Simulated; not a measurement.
## AlP (F-43m): largest Born charge in size, a third of the trace against volume, fitted and tested on a withheld row

The database entry behind the starting cell differs from later determinations by our own check (0.1 to 0.3 % short, probably kX units), so it need not match the best structure at ambient conditions.

System: AlP (F-43m), 1 Al and 1 P in the cell. From the study “AlP (F-43m): zone-centre modes under pressure”.

Method: DFT LDA, scalar-relativistic, plane waves, PAW; PAW set soft_1. Settings shared by all rows: cutoff 420 eV. The PAW files were made for PBE; the program adapts parts of them to the functional of the run, but their partial waves stay those of PBE, an approximation that was not tested in this session. Only the zone centre was solved, so an instability at another wavevector cannot show here.

Each row is one cell with its response, relaxed at fixed volume as far as symmetry leaves anything free; energies are extrapolated to zero smearing, and E0 is that at rest; shape and atoms are relaxed in each cell where symmetry leaves them free.

Computed values, one withheld:

```
volume (Å³/atom)  largest Born charge in size, a third of the trace (e)
           18.05                                                 2.1559
          18.452                                                 2.1683
          18.853                                                 2.1807
          19.254                                                 2.1930
          19.655                                                      ?
          19.855                                                 2.2114
          20.056                                                 2.2173
          20.457                                                 2.2298
          20.858                                                 2.2420
          21.259                                                 2.2543
```

Q: Fit the rows given and predict the largest Born charge in size, a third of the trace at volume = 19.655 Å³/atom.

**Law.** No simple law fixes how Z* follows the volume; over a few percent its logarithm is smooth, so a cubic in u = ln(V/19.855) is fitted. In symbols, ln Z* = c0 + c1 u + c2 u² + c3 u³, with largest Born charge in size, a third of the trace in e.

**Fit.** Least squares on 9 rows gives c0 = 0.793596, c1 = 0.274671, c2 = 0.091895 and c3 = 0.075293.

```
volume (Å³/atom)   ln Z*  computed      fit  computed − fit
           18.05  0.7682    2.1559  2.15585         0.00005
          18.452  0.7739    2.1683  2.16827         0.00003
          18.853  0.7796    2.1807  2.18062         0.00008
          19.254  0.7853    2.1930  2.19293         0.00007
          19.855  0.7936    2.2114  2.21133         0.00007
          20.056  0.7963    2.2173  2.21748        -0.00018
          20.457  0.8019    2.2298  2.22974         0.00006
          20.858  0.8074    2.2420  2.24199         0.00001
          21.259  0.8128    2.2543  2.25425         0.00005
```

At u = 0 the slope d ln Z* / d ln V is 0.275, so Z* rises as the cell expands.

**Prediction.** At volume = 19.655 Å³/atom, the fit gives ln Z* = 0.7908, so the law predicts 2.20521 e. The computed value is 2.2053 e, 0.00009 above the prediction (under 0.1 % of it). The row lies between fitted rows, so this is an interpolation.

Wall times in the study that this comes from, which may hold more runs than are used here (LDA, AlP, 2 atoms, cutoff 420 eV), all on 4 threads of Arm Neoverse N1, shared host:

| run | k-mesh | runs | wall time |
| --- | --- | --- | --- |
| cell relaxation | 8×8×8 | 1 | 3.2 s |
| cell relaxation | 12×12×12 | 1 | 3.8 s |
| DFPT phonons and Raman tensors | 12×12×12 | 1 | 1.8 min |
| SCF | 12×12×12 | 9 | 1.5 to 1.8 s each |
| DFPT phonons | 12×12×12 | 9 | 26 to 30 s each |

[Logs are printed without paths, hosts, clocks, repeated set-up lines and the standing remarks that a program may print on its own settings, such as how far it seeks lower states.]

[Hosts, paths, dates, database ids (printed as entryN), source tags and the programs' standing remarks are cut or masked in the printed files.]
